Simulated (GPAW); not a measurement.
# A GW chain in GPAW: TlBr (Pm-3m), part 2 of 2

Wanted: ground state, empty states, screening and self-energy for TlBr (Pm-3m).

GPAW 26.7.0; PBE and many-body steps on it, plane waves. Known limits of the many-body steps: not at the basis limit; no spin-orbit coupling; coarse k mesh.

So far. Step 3 (Bands along the symmetry lines): The gap is 1.811 eV, as in the run before at this level. Step 4 (Empty states on the mesh, 4×4×4 mesh, 947 bands): On this mesh the gap is 1.811 eV.

## (5) Screening and self-energy, 4×4×4 mesh, 154 bands, screening to 105 eV

G0W0 replaces the xc potential by the self-energy, built once from these orbitals. Only a window of levels is corrected, while the sums run over the empty bands that the input names.

This step: G0W0 on PBE, plane waves, PAW.

File run.py:

```python
import json
import numpy as np
from gpaw.mpi import world
from gpaw.response.g0w0 import G0W0

gw = G0W0('full.gpw',
    filename='gw',
    kpts=[0, 4],
    bands=(8, 12),
    ecut=105,
    nbands=154,
    integrate_gamma='WS',
    ppa=True)
gw.calculate()
res = {mode: {k: v for k, v in r.items() if k != 'sigma_eskwn'}
       for mode, r in gw.all_results.items()}

if world.rank == 0:
    with open('result.json', 'w') as f:
        json.dump(res, f, default=lambda x: x.tolist())
```

Launch:

```
> mpirun -n 4 gpaw python run.py
```

Numbers of over 12 decimals in the logs are rounded to 6 here.

The log of the run:

```text
Using integrator: PointIntegrator
FrequencyGridDescriptor(from 0.000+0.000j to 0.000+27.211j eV, 2 points)
Nonperiodic BCs:  [False False False]
Using integrator: PointIntegrator
FrequencyGridDescriptor(from 0.000+0.000j to 0.000+27.211j eV, 2 points)
Nonperiodic BCs:  [False False False]
  ___  _ _ _
 |   || | | |
 | | || | | |
 |__ ||_____|
 |___|

BZ k-points: Symmetries present (total): 48

  [... matrices ...]
64 k-points: 4 x 4 x 4 Monkhorst-Pack grid + [1/8,1/8,1/8]
10 k-points in the irreducible part of the Brillouin zone
       k-points in crystal coordinates                weights
   0:     0.00000000    0.00000000    0.00000000          1/64
   1:     0.25000000    0.00000000    0.00000000          6/64
   2:     0.25000000    0.25000000    0.00000000         12/64
   3:     0.25000000    0.25000000    0.25000000          8/64
   4:     0.50000000    0.00000000    0.00000000          3/64
   5:     0.50000000    0.25000000    0.00000000         12/64
   6:     0.50000000    0.25000000    0.25000000         12/64
   7:     0.50000000    0.50000000    0.00000000          3/64
   8:     0.50000000    0.50000000    0.25000000          6/64
   9:     0.50000000    0.50000000    0.50000000          1/64

Distributing spins, k-points and bands (1 x 2 x 4) over 4 processes
Number of blocks: 1

Quasi particle states:
k-points (IBZ indices): [0, 4]
Band range: (8, 12)
  [... matrices ...]
Computational parameters:
Plane wave cut-off: 105 eV
Number of bands: 154
Coulomb cutoff: None
Broadening: 0.1 eV

fxc modes: GW
Kernel: RPA
Using Godby-Needs plasmon-pole approximation:
  Fitting energy: i*E0, E0 = 1.000 Hartree
Summing all q:

Calculating screened Coulomb potential
No Coulomb truncation
FrequencyGridDescriptor(from 0.000+0.000j to 0.000+27.211j eV, 2 points)
Removing empty qpoint cache files...

Calculating chi0 body with:
    Ground state adapter containing:
    Number of spins: 1
    Number of kpoints: 64
    Number of irreducible kpoints: 10
    Number of completely occupied states: 10
    Number of partially occupied states: 10
    Occupied states memory: 1.220703125 M / cpu

    Linear response parametrization:
    q_c: [0.0, 0.0, 0.0]
    Number of frequency points: 2
    Planewave cutoff: 105.0
    Number of bands: 154
    Number of planewaves: 171
    Broadening (eta): 1e-06
    comm.size: 4
    kncomm.size: 4
    blockcomm.size: 1

    Memory estimate of potentially large arrays:
        chi0_wGG: 0.892365 M / cpu
Integrating chi0 body.

Symmetries of q_c:
    Direct symmetries (Uq -> q): 48
    Indirect symmetries (TUq -> q): 0
In total 48 allowed symmetries.

  [... matrices ...]
10 groups of equivalent kpoints. 84.375% reduction.

Integral kind: response function
Integrating chi0 head and wings.

Symmetries of q_c:
    Direct symmetries (Uq -> q): 48
    Indirect symmetries (TUq -> q): 0
In total 48 allowed symmetries.

  [... matrices ...]
10 groups of equivalent kpoints. 84.375% reduction.

Integral kind: response function wings

Calculating chi0 body with:
    Ground state adapter containing:
    Number of spins: 1
    Number of kpoints: 64
    Number of irreducible kpoints: 10
    Number of completely occupied states: 10
    Number of partially occupied states: 10
    Occupied states memory: 1.220703125 M / cpu

    Linear response parametrization:
[... the further q-points ...]

Results:
f:      Occupation numbers
eps:     KS-eigenvalues [eV]
vxc:     KS vxc [eV]
exx:     Exact exchange [eV]
sigma:   Self-energies [eV]
dsigma:  Self-energy derivatives
Z:       Renormalization factors
qp:      QP-energies [eV]

k-point 0 (0): (0.000, 0.000, 0.000)                GW
band       f     eps     vxc     exx   sigma  dsigma       Z      qp
                                                                   GW
   8   1.000   1.839 -15.021 -18.730   2.544  -0.278   0.782   0.927
   9   1.000   1.839 -15.021 -18.730   2.544  -0.278   0.782   0.927
  10   0.000  10.163  -9.274  -5.135  -4.031  -0.228   0.815  10.251
  11   0.000  10.163  -9.274  -5.135  -4.031  -0.228   0.815  10.251

k-point 1 (4): (0.500, 0.000, 0.000)                GW
band       f     eps     vxc     exx   sigma  dsigma       Z      qp
                                                                   GW
   8   1.000   2.341 -16.115 -19.673   2.479  -0.275   0.785   1.493
   9   1.000   3.171 -16.654 -18.881   1.347  -0.250   0.800   2.468
  10   0.000   4.983 -10.224  -6.880  -3.113  -0.208   0.828   5.173
  11   0.000   8.878 -11.053  -6.604  -3.818  -0.223   0.818   9.394
```

Wall time 29 s (4 MPI ranks of Arm Neoverse V2, shared host); peak memory 1.2 GiB; 1.9 min of CPU time.

This step gave:

```yaml
g0w0_gap_on_the_points_computed: 2.706 eV
least_direct_g0w0_gap_on_the_computed_points: 2.706 eV
z_at_the_valence_top: 0.8001
z_at_the_conduction_bottom: 0.8276
starting_gap_on_the_mesh: 1.811 eV
k_of_the_valence_top: 0.5, 0, 0
k_of_the_conduction_bottom: 0.5, 0, 0
```

The gap on the mesh goes from 1.81 eV to 2.71 eV, a correction of +0.89 eV.

Limits: finite bands, cutoff and mesh; no spin-orbit coupling; coarse k mesh. v1 is the top filled band, c1 the lowest empty one. Levels before and after the correction, in eV, zero at the valence-band top of each column:

```
           conduction bottom  valence top
Kohn-Sham               1.81         0.00
     G0W0               2.71         0.00
```

```
                  level  energy (eV)
Kohn-Sham  (0.5 0 0) v2       -0.831
Kohn-Sham  (0.5 0 0) v1        0.000
Kohn-Sham  (0.5 0 0) c1        1.811
Kohn-Sham  (0.5 0 0) c2        5.706
     G0W0  (0.5 0 0) v2       -0.974
     G0W0  (0.5 0 0) v1        0.000
     G0W0  (0.5 0 0) c1        2.706
     G0W0  (0.5 0 0) c2        6.926
```

## (6) Where the time went

Times are wall times on 4 MPI ranks of Arm Neoverse V2, shared host, good to a factor of about two.

```
                          step   time  share  memory (GiB)
                  ground state  3.9 s    7 %          0.58
bands along the symmetry lines  5.5 s   10 %          0.66
      empty states on the mesh   15 s   28 %           1.3
     screening and self-energy   29 s   55 %           1.2
```

## (7) What came out

```
PBE gap              : 1.81 eV, direct
G0W0 gap on the mesh : 2.71 eV
GW settings          : 4×4×4 mesh, 154 bands, screening to 105 eV, Godby-Needs plasmon pole
known limits         : not at the basis limit; no spin-orbit coupling; coarse k mesh
```

What this shows: G0W0 moves the gap on the mesh from 1.81 eV to 2.71 eV (+0.89 eV), with Z of 0.80 and 0.83 at the edges. Only 2 of the mesh's irreducible points were corrected, so a valley elsewhere could overtake. The dearest step here is «screening and self-energy». Bands and cutoff are finite, so the gap is not at the basis limit. The miss can reach some tenths of an eV and take either sign; the mesh is an error of its own. These stock PAW sets were not made for GW; the filled d or f shell of Br lies in the frozen core, which bears on start and correction. In the G0W0 run levels were corrected at 2 k points alone, so a gap called «on the mesh» is the least over those, and an edge elsewhere would be missed. The 4×4×4 mesh is coarse for this cell, which bears on the long-range parts of exchange and screening. Where an edge is built on 6p states of lead, bismuth or thallium, scalar-relativistic gaps usually stand too wide, by a few tenths to over one eV. The many-body steps are scalar-relativistic: spin-orbit coupling is not in them.

[Paths, hosts, dates, memory and timing lines, banners, echoed tables and standing remarks are left out of the program output.]

[Logs are printed without paths, hosts, clocks, repeated set-up lines and the standing remarks that a program may print on its own settings, such as how far it seeks lower states.]

[Runs of the session that timed out or met a known fault of the program may be left out.]

[Hosts, paths, dates, database ids (printed as entryN), source tags and the programs' standing remarks are cut or masked in the printed files.]
